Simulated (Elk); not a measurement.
## Optical spectrum of BeS, level by level

Settings are changed, step by step, from a base run on BeS. The cell comes from an older database entry, whose edges can differ from later determinations, mostly by under a per cent.

Main program and level: Elk 11.2.3 (patched build); DFT, LDA, all-electron APW+lo, Dirac cores, scalar-relativistic bands, independent-particle optical response without local fields.

Report form: the programs' logs are mostly left out.

The database entry behind the starting cell differs from later determinations by our own check (0.1 to 0.3 % short, probably kX units), so it need not match the best structure at ambient conditions.

## (1) The starting structure

The structure is cubic, space group F-43m (No. 216). Conventional cell: a = 4.850 Å, b = 4.850 Å, c = 4.850 Å, α = 90.00°, β = 90.00°, γ = 90.00°. Nearest to S lie 4 Be at 2.10 Å. Be has 4 S at 2.10 Å nearest. Farther neighbours and most contacts between anions are not listed.

Structure file:

```cif
data_structure
_symmetry_space_group_name_H-M 'F-43m'
_symmetry_Int_Tables_number 216
_cell_length_a 4.8500
_cell_length_b 4.8500
_cell_length_c 4.8500
_cell_angle_alpha 90.000
_cell_angle_beta 90.000
_cell_angle_gamma 90.000
_cell_volume 114.08
loop_
_atom_site_label
_atom_site_type_symbol
_atom_site_symmetry_multiplicity
_atom_site_Wyckoff_symbol
_atom_site_fract_x
_atom_site_fract_y
_atom_site_fract_z
_atom_site_occupancy
S1 S 4 c 0.25000 0.25000 0.25000 1
Be1 Be 4 a 0.00000 0.00000 0.00000 1
```

## (2) Ground state

First the ground state: is it a metal or has it a gap?

This step: DFT, LDA, all-electron APW+lo, Dirac cores, scalar-relativistic bands, ground state (Elk 11.2.3 (patched build)).

File elk.in:

```
tasks
  0
  120

xctype
  3

nempty
  12

lorbcnd
  .true.

rgkmax
  7.0

swidth
  0.0018375

maxscl
  100

epsengy
  1e-05

sppath
  './'

avec
  0.000000000000 4.582585852217 4.582585852217
  4.582585852217 0.000000000000 4.582585852217
  4.582585852217 4.582585852217 0.000000000000

atoms
  2
  'S.in'
  1
  0.750000000000 0.750000000000 0.750000000000   0.000 0.000 0.000
  'Be.in'
  1
  0.000000000000 0.000000000000 0.000000000000   0.000 0.000 0.000

ngridk
  11 11 11
```

On the command line:

```console
OMP_NUM_THREADS=4 elk
```

Run time: 13 s. Hardware: 4 threads of Arm Neoverse V1, shared host; peak memory 0.07 GiB; 47 s of CPU time.

This step gave:

* total energy: -412.7 Ha
* Fermi energy: 4.957 eV
* DOS at the Fermi level: 2.00e-9 states/eV/cell
* gap on the k-mesh: 2.970 eV
* direct gap on the mesh: 5.558 eV

There is a gap, 2.97 eV on this mesh (points off the mesh can give less), so no carriers' term is needed.

## (3) Independent particles

The spectrum is a sum over vertical transitions between filled and empty bands at the fixed density, so many empty bands are needed.

This step: DFT, LDA, all-electron APW+lo, Dirac cores, scalar-relativistic bands, independent-particle optical response without local fields (Elk 11.2.3 (patched build)).

elk.in, as its differences from that of step 2:

```diff
@@ -1,4 +1,6 @@
 tasks
-  0
-  120
+  121
+
+optcomp
+  1 1
 
@@ -17,9 +19,7 @@
 swidth
-  0.0018375
+  0.0055124
 
-maxscl
-  100
-
-epsengy
-  1e-05
+wplot
+  400 100 0
+  0.0 0.58799
```

On the command line:

```console
OMP_NUM_THREADS=4 elk
```

The job ended after 0.99 s (4 threads; peak memory 0.04 GiB; 3.8 s of CPU time).

This step gave:

| Property | Result |
| --- | --- |
| electronic dielectric constant ε∞, mean over x, y and z (by symmetry where fewer were run) | 5.732 |
| main peak of Im epsilon, first axis | 6.768 eV |

Values under the direct gap are tails of Lorentzian lines. The Im ε, E ∥ x by photon energy; read off at these points:

photon energy (eV), Im ε, E ∥ x and a bar:
```
     0.00        0.0 
     0.50        0.0 
     1.00        0.0 
     1.50        0.0 
     2.00        0.1 
     2.50        0.1 
     3.00        0.1 
     3.50        0.2 
     4.00        0.3 
     4.50        0.4 #
     5.00        0.8 #
     5.50        3.6 ######
     6.00       10.1 ###############
     6.50       16.7 ##########################
     6.76       19.5 ##############################
     7.00       14.8 #######################
     7.50       15.2 #######################
     8.00       10.3 ################
     8.50        6.4 ##########
     9.00        4.9 #######
     9.50        4.6 #######
    10.00        5.1 ########
    10.50        2.3 ###
    11.00        1.4 ##
    11.50        1.9 ###
    12.00        2.0 ###
    12.50        1.8 ###
    13.00        1.2 ##
    13.50        1.2 ##
    14.00        1.0 ##
    14.50        0.7 #
    15.00        0.7 #
    15.50        0.8 #
```

The Im ε, E ∥ x has its highest peak at 6.76 eV. 

## (4) RPA with local fields

The induced potential is part of this response.

This step: DFT, LDA, all-electron APW+lo, Dirac cores, scalar-relativistic bands, RPA, optical limit (Elk 11.2.3 (patched build)).

elk.in, as its differences from that of step 3:

```diff
@@ -1,3 +1,9 @@
 tasks
-  121
+  320
+
+fxctype
+  1
+
+gmaxrf
+  2.0
```

On the command line:

```console
OMP_NUM_THREADS=4 elk
```

Run time: 39 s. Hardware: 4 threads; peak memory 0.06 GiB.

Read-outs, printed or worked out from the files:

- electronic dielectric constant ε∞, mean over x, y and z (by symmetry where fewer were run): 5.052
- main peak of Im epsilon, first axis: 6.809 eV

The runs together. Im ε against photon energy; read off at these points:

```tsv
photon energy (eV)	base run	RPA with local fields
0.00	0	-
0.50	0.0135	0.0108
1.00	0.0279	0.0223
1.50	0.0442	0.0353
2.00	0.0639	0.0509
2.50	0.0892	0.0708
3.00	0.124	0.0978
3.50	0.175	0.138
4.00	0.259	0.202
4.50	0.419	0.323
5.00	0.830	0.631
5.50	3.60	2.72
6.00	10.1	7.33
6.50	16.7	12.0
6.76	19.5	15.1
6.80	19.4	15.3
7.00	14.8	12.2
7.50	15.2	11.5
8.00	10.3	9.08
8.50	6.37	6.52
9.00	4.88	4.38
9.50	4.63	4.21
10.00	5.07	5.34
10.50	2.26	3.06
11.00	1.44	1.56
11.50	1.93	2.03
12.00	1.97	2.00
12.50	1.79	1.91
13.00	1.25	1.63
13.50	1.18	1.32
14.00	1.03	1.45
14.50	0.678	0.913
15.00	0.713	0.844
15.50	0.773	0.963
```

ε∞ goes from 5.73 to 5.05 and the main peak goes from 6.77 to 6.81 eV, at 3.8 times the base run's time with the bands' step included (this step alone took 39 s, against 0.99 s).

## (5) Bootstrap kernel

The bootstrap kernel takes its long-range strength from the dielectric function itself, with no typed parameter.

This step: DFT, LDA, all-electron APW+lo, Dirac cores, scalar-relativistic bands, linear-response TDDFT with the bootstrap kernel, optical limit (Elk 11.2.3 (patched build)).

elk.in, as its differences from that of step 4:

```diff
@@ -4,3 +4,3 @@
 fxctype
-  1
+  210
```

On the command line:

```console
OMP_NUM_THREADS=4 elk
```

Elapsed: 40 s, on 4 threads; peak memory 0.06 GiB; 2.6 min of CPU time.

This step gave:

```
electronic dielectric constant ε∞, mean over x, y and z (by symmetry where fewer were run) : 5.667
main peak of Im epsilon, first axis                                                        : 6.452 eV
```

The runs together. The Im ε by photon energy; read off at these points:

```tsv
photon energy (eV)	RPA with local fields	bootstrap kernel
0.50	0.0108	0.0144
1.00	0.0223	0.0299
1.50	0.0353	0.0476
2.00	0.0509	0.0694
2.50	0.0708	0.0981
3.00	0.0978	0.139
3.50	0.138	0.201
4.00	0.202	0.309
4.50	0.323	0.531
5.00	0.631	1.18
5.50	2.72	6.79
6.00	7.33	15.1
6.50	12.0	18.3
6.80	15.3	15.2
7.00	12.2	10.5
7.50	11.5	10.2
7.72	11.7	9.30
8.00	9.08	6.92
8.50	6.52	4.67
9.00	4.38	3.67
9.50	4.21	3.65
10.00	5.34	4.47
10.50	3.06	2.35
11.00	1.56	1.31
11.50	2.03	1.77
12.00	2.00	1.79
12.50	1.91	1.72
13.00	1.63	1.43
13.50	1.32	1.20
14.00	1.45	1.28
14.50	0.913	0.821
15.00	0.844	0.780
15.50	0.963	0.893
```

Against “RPA with local fields”: ε∞ goes from 5.05 to 5.67 and the main peak goes from 6.81 to 6.45 eV, at about the same cost with the bands' step included (this step alone took 40 s, against 39 s).

The Im ε (RPA with local fields) has its highest peak at 6.80 eV. 

## (6) Ground state with PBE

The potential changes, so the ground state is converged anew from the last density.

This step: DFT, PBE, all-electron APW+lo, Dirac cores, scalar-relativistic bands, ground state (Elk 11.2.3 (patched build)).

elk.in, as its differences from that of step 5:

```diff
@@ -1,15 +1,7 @@
 tasks
-  320
-
-fxctype
-  210
-
-gmaxrf
-  2.0
-
-optcomp
-  1 1
+  1
+  120
 
 xctype
-  3
+  20
 
@@ -25,7 +17,9 @@
 swidth
-  0.0055124
+  0.0018375
 
-wplot
-  400 100 0
-  0.0 0.58799
+maxscl
+  100
+
+epsengy
+  1e-05
```

On the command line:

```console
OMP_NUM_THREADS=4 elk
```

Wall time 15 s (4 threads); peak memory 0.07 GiB; 53 s of CPU time.

Numbers from this step:

* total energy: -414.0 Ha
* Fermi energy: 5.134 eV
* gap on the k-mesh: 3.184 eV
* direct gap on the mesh: 5.695 eV

With PBE the gap on the mesh is 3.18 eV, against 2.97 eV in the first ground state.

## (7) Functional PBE

The cell stays as it is, so only the potential changes with the functional.

This step: DFT, PBE, all-electron APW+lo, Dirac cores, scalar-relativistic bands, independent-particle optical response without local fields (Elk 11.2.3 (patched build)).

elk.in, as its differences from that of step 6:

```diff
@@ -1,4 +1,6 @@
 tasks
-  1
-  120
+  121
+
+optcomp
+  1 1
 
@@ -17,9 +19,7 @@
 swidth
-  0.0018375
+  0.0055124
 
-maxscl
-  100
-
-epsengy
-  1e-05
+wplot
+  400 100 0
+  0.0 0.58799
```

On the command line:

```console
OMP_NUM_THREADS=4 elk
```

The job ended after 1 s (4 threads; peak memory 0.04 GiB; 3.9 s of CPU time).

Numbers from this step:

* electronic dielectric constant ε∞, mean over x, y and z (by symmetry where fewer were run): 5.540
* main peak of Im epsilon, first axis: 6.913 eV

The runs together. Im ε against photon energy; read off at these points:

```tsv
photon energy (eV)	base run	functional PBE
0.00	0	0
0.50	0.0135	0.0123
1.00	0.0279	0.0254
1.50	0.0442	0.0402
2.00	0.0639	0.0578
2.50	0.0892	0.0802
3.00	0.124	0.110
3.50	0.175	0.154
4.00	0.259	0.223
4.50	0.419	0.346
5.00	0.830	0.623
5.50	3.60	1.79
6.00	10.1	8.66
6.50	16.7	13.5
6.76	19.5	17.7
6.92	16.7	19.2
7.00	14.8	18.1
7.50	15.2	14.8
8.00	10.3	10.9
8.50	6.37	7.57
9.00	4.88	4.53
9.50	4.63	4.50
10.00	5.07	4.88
10.50	2.26	2.82
11.00	1.44	1.60
11.50	1.93	2.13
12.00	1.97	1.96
12.50	1.79	1.77
13.00	1.25	1.39
13.50	1.18	1.11
14.00	1.03	1.20
14.50	0.678	0.720
15.00	0.713	0.653
15.50	0.773	0.760
```

ε∞ goes from 5.73 to 5.54 and the main peak goes from 6.77 to 6.91 eV, at about the same cost with the bands' step included (this step alone took 1 s, against 0.99 s).

## (8) Ground state with TB-mBJ

This step: DFT, mBJ, all-electron APW+lo, Dirac cores, scalar-relativistic bands, ground state (Elk 11.2.3 (patched build)).

elk.in, as its differences from that of step 7:

```diff
@@ -1,9 +1,10 @@
 tasks
-  121
-
-optcomp
-  1 1
+  1
+  120
 
 xctype
-  20
+  100 208 12
+
+metagga
+  .true.
 
@@ -19,7 +20,9 @@
 swidth
-  0.0055124
+  0.0018375
 
-wplot
-  400 100 0
-  0.0 0.58799
+maxscl
+  100
+
+epsengy
+  1e-05
```

On the command line:

```console
OMP_NUM_THREADS=4 elk
```

It took 32 s on 4 threads; peak memory 0.11 GiB; 1.8 min of CPU time.

Numbers from this step:

```
Fermi energy           : 4.839 eV
gap on the k-mesh      : 4.232 eV
direct gap on the mesh : 6.622 eV
```

With TB-mBJ the gap on the mesh is 4.23 eV, against 2.97 eV in the first ground state.

## (9) Functional TB-mBJ

The TB-mBJ potential is a meta-GGA potential fitted to gaps; it has no energy functional, so it serves for bands and spectra only.

This step: DFT, mBJ, all-electron APW+lo, Dirac cores, scalar-relativistic bands, independent-particle optical response without local fields (Elk 11.2.3 (patched build)).

elk.in, as its differences from that of step 8:

```diff
@@ -1,4 +1,6 @@
 tasks
-  1
-  120
+  121
+
+optcomp
+  1 1
 
@@ -20,9 +22,7 @@
 swidth
-  0.0018375
+  0.0055124
 
-maxscl
-  100
-
-epsengy
-  1e-05
+wplot
+  400 100 0
+  0.0 0.58799
```

On the command line:

```console
OMP_NUM_THREADS=4 elk
```

The job ended after 1.1 s (4 threads; peak memory 0.04 GiB).

Numbers from this step:

```
electronic dielectric constant ε∞, mean over x, y and z (by symmetry where fewer were run) : 4.671
main peak of Im epsilon, first axis                                                        : 7.732 eV
```

TB-mBJ gaps from this build of Elk lie 0.1 to 0.25 eV off published all-electron values in test cases.

The runs together. Im ε against photon energy; read off at these points:

```tsv
photon energy (eV)	base run	functional TB-mBJ
0.00	0	0
0.50	0.0135	0.00777
1.00	0.0279	0.0159
1.50	0.0442	0.0249
2.00	0.0639	0.0351
2.50	0.0892	0.0474
3.00	0.124	0.0628
3.50	0.175	0.0832
4.00	0.259	0.111
4.50	0.419	0.153
5.00	0.830	0.221
5.50	3.60	0.348
6.00	10.1	0.650
6.50	16.7	2.17
6.76	19.5	5.51
7.00	14.8	8.86
7.50	15.2	14.3
7.72	13.9	16.6
8.00	10.3	12.7
8.50	6.37	13.7
9.00	4.88	8.50
9.50	4.63	5.38
10.00	5.07	4.63
10.50	2.26	5.33
11.00	1.44	3.64
11.50	1.93	2.02
12.00	1.97	2.12
12.50	1.79	1.92
13.00	1.25	2.18
13.50	1.18	1.60
14.00	1.03	1.32
14.50	0.678	1.21
15.00	0.713	0.842
15.50	0.773	0.783
```

ε∞ goes from 5.73 to 4.67 and the main peak goes from 6.77 to 7.73 eV, at 2.4 times the base run's time with the bands' step included (this step alone took 1.1 s, against 0.99 s).

## (10) RPA with local fields, TB-mBJ

Local fields let the induced charge screen the field inside the cell, which as a rule lowers ε, most along directions where the density is uneven.

This step: DFT, mBJ, all-electron APW+lo, Dirac cores, scalar-relativistic bands, RPA, optical limit (Elk 11.2.3 (patched build)).

elk.in, as its differences from that of step 9:

```diff
@@ -1,3 +1,9 @@
 tasks
-  121
+  320
+
+fxctype
+  1
+
+gmaxrf
+  2.0
```

On the command line:

```console
OMP_NUM_THREADS=4 elk
```

Elapsed: 64 s, on 4 threads; peak memory 0.08 GiB; 4.2 min of CPU time.

This step gave:

| Quantity | Value |
| --- | --- |
| electronic dielectric constant ε∞, mean over x, y and z (by symmetry where fewer were run) | 4.059 |
| main peak of Im epsilon, first axis | 7.788 eV |

TB-mBJ gaps from this build of Elk lie 0.1 to 0.25 eV off published all-electron values in test cases.

The runs together. Table of Im ε by photon energy; read off at these points:

```tsv
photon energy (eV)	functional TB-mBJ	RPA with local fields, TB-mBJ
0.00	0	-
0.50	0.00777	0.00594
1.00	0.0159	0.0121
1.50	0.0249	0.0189
2.00	0.0351	0.0267
2.50	0.0474	0.0359
3.00	0.0628	0.0473
3.50	0.0832	0.0623
4.00	0.111	0.0828
4.50	0.153	0.113
5.00	0.221	0.161
5.50	0.348	0.248
6.00	0.650	0.453
6.50	2.17	1.45
7.00	8.86	5.78
7.50	14.3	9.46
7.72	16.6	11.6
7.80	16.1	11.9
8.00	12.7	9.55
8.36	14.5	9.93
8.50	13.7	10.2
9.00	8.50	7.83
9.50	5.38	5.15
10.00	4.63	3.97
10.50	5.33	5.06
11.00	3.64	4.87
11.50	2.02	2.36
12.00	2.12	2.11
12.50	1.92	1.87
13.00	2.18	2.18
13.50	1.60	2.12
14.00	1.32	1.59
14.50	1.21	1.76
15.00	0.842	1.19
15.50	0.783	0.930
```

Against “functional TB-mBJ”: ε∞ goes from 4.67 to 4.06 and the main peak goes from 7.73 to 7.79 eV, at 2.9 times that run's time with the bands' step included (this step alone took 64 s, against 1.1 s).

## (11) Bootstrap kernel, TB-mBJ

A long-range kernel whose strength is iterated with ε.

This step: DFT, mBJ, all-electron APW+lo, Dirac cores, scalar-relativistic bands, linear-response TDDFT with the bootstrap kernel, optical limit (Elk 11.2.3 (patched build)).

elk.in, as its differences from that of step 10:

```diff
@@ -4,3 +4,3 @@
 fxctype
-  1
+  210
```

On the command line:

```console
OMP_NUM_THREADS=4 elk
```

Wall time 64 s (4 threads); peak memory 0.08 GiB; 4.2 min of CPU time.

Numbers from this step:

- electronic dielectric constant ε∞, mean over x, y and z (by symmetry where fewer were run): 4.615
- main peak of Im epsilon, first axis: 7.130 eV

TB-mBJ gaps from this build of Elk lie 0.1 to 0.25 eV off published all-electron values in test cases.

The runs together. Im ε against photon energy; read off at these points:

```tsv
photon energy (eV)	RPA with local fields, TB-mBJ	bootstrap kernel, TB-mBJ
0.50	0.00594	0.00833
1.00	0.0121	0.0171
1.50	0.0189	0.0268
2.00	0.0267	0.0381
2.50	0.0359	0.0520
3.00	0.0473	0.0698
3.50	0.0623	0.0939
4.00	0.0828	0.129
4.50	0.113	0.183
5.00	0.161	0.278
5.50	0.248	0.471
6.00	0.453	1.01
6.50	1.45	4.76
7.00	5.78	16.1
7.12	6.65	16.6
7.50	9.46	14.8
7.80	11.9	11.4
8.00	9.55	8.62
8.50	10.2	8.31
8.64	10.5	7.71
9.00	7.83	5.26
9.50	5.15	3.64
10.00	3.97	3.24
10.50	5.06	4.12
10.88	5.30	3.97
11.00	4.87	3.42
11.50	2.36	1.78
12.00	2.11	1.75
12.50	1.87	1.60
13.00	2.18	1.90
13.50	2.12	1.79
14.00	1.59	1.37
14.50	1.76	1.52
15.00	1.19	1.02
15.50	0.930	0.835
```

Against “RPA with local fields, TB-mBJ”: ε∞ goes from 4.06 to 4.61 and the main peak, at 7.79 eV before, now lies at 7.13 eV, at about the same cost with the bands' step included (this step alone took 64 s, against 64 s).

## (12) Runs side by side

Times include the step that made the bands; memory is that of the last step alone.

Times are for 4 threads of Arm Neoverse V1, shared host. Results by setting:

```tsv
no.	run	electronic dielectric constant ε∞, mean over x, y and z (by symmetry where fewer were run)	main peak of Im epsilon, first axis (eV)	time	memory (GiB)
1	independent particles	5.732	6.768	14 s	0.04
2	RPA with local fields	5.052	6.809	51 s	0.06
3	bootstrap kernel	5.667	6.452	52 s	0.06
4	functional PBE	5.540	6.913	16 s	0.04
5	functional TB-mBJ	4.671	7.732	33 s	0.04
6	RPA with local fields, TB-mBJ	4.059	7.788	95 s	0.08
7	bootstrap kernel, TB-mBJ	4.615	7.130	96 s	0.08
```

## (13) What came out

- electronic dielectric constant ε∞, mean over x, y and z (by symmetry where fewer were run) (independent particles): 5.73
- main peak of Im epsilon, first axis: 6.77 eV

In words: ε∞ moves most in “RPA with local fields, TB-mBJ” (-29 %), “bootstrap kernel, TB-mBJ, local fields included” (-19 %) and “functional TB-mBJ” (-18 %). On the mesh the gap is 2.97 eV and the least direct gap 5.56 eV, so on this mesh the band edges lie at different points. With PBE the gap on the mesh is 3.18 eV, against 2.97 eV in the first ground state. With TB-mBJ the gap on the mesh is 4.23 eV, against 2.97 eV in the first ground state. Across the runs of step 12 the electronic dielectric constant ε∞, mean over x, y and z (by symmetry where fewer were run) runs from 4.06 (RPA with local fields, TB-mBJ) to 5.73 (independent particles), while the wall time spans a factor of 7.1. In the base spectrum excitons and phonon-assisted transitions are missing, and so are local fields; LDA gaps are as a rule too small, which pulls the onset down and ε∞ up. Long-range and bootstrap kernels model the attraction of electron and hole only roughly. The sum runs over mesh points, so small or evenly spaced maxima can still be ripples of the mesh.

[Machine, clock and banner lines and Python warnings are left out of the logs.]

[Logs are printed without paths, hosts, clocks, repeated set-up lines and the standing remarks that a program may print on its own settings, such as how far it seeks lower states.]

[Hosts, paths, dates, database ids (printed as entryN), source tags and the programs' standing remarks are cut or masked in the printed files.]
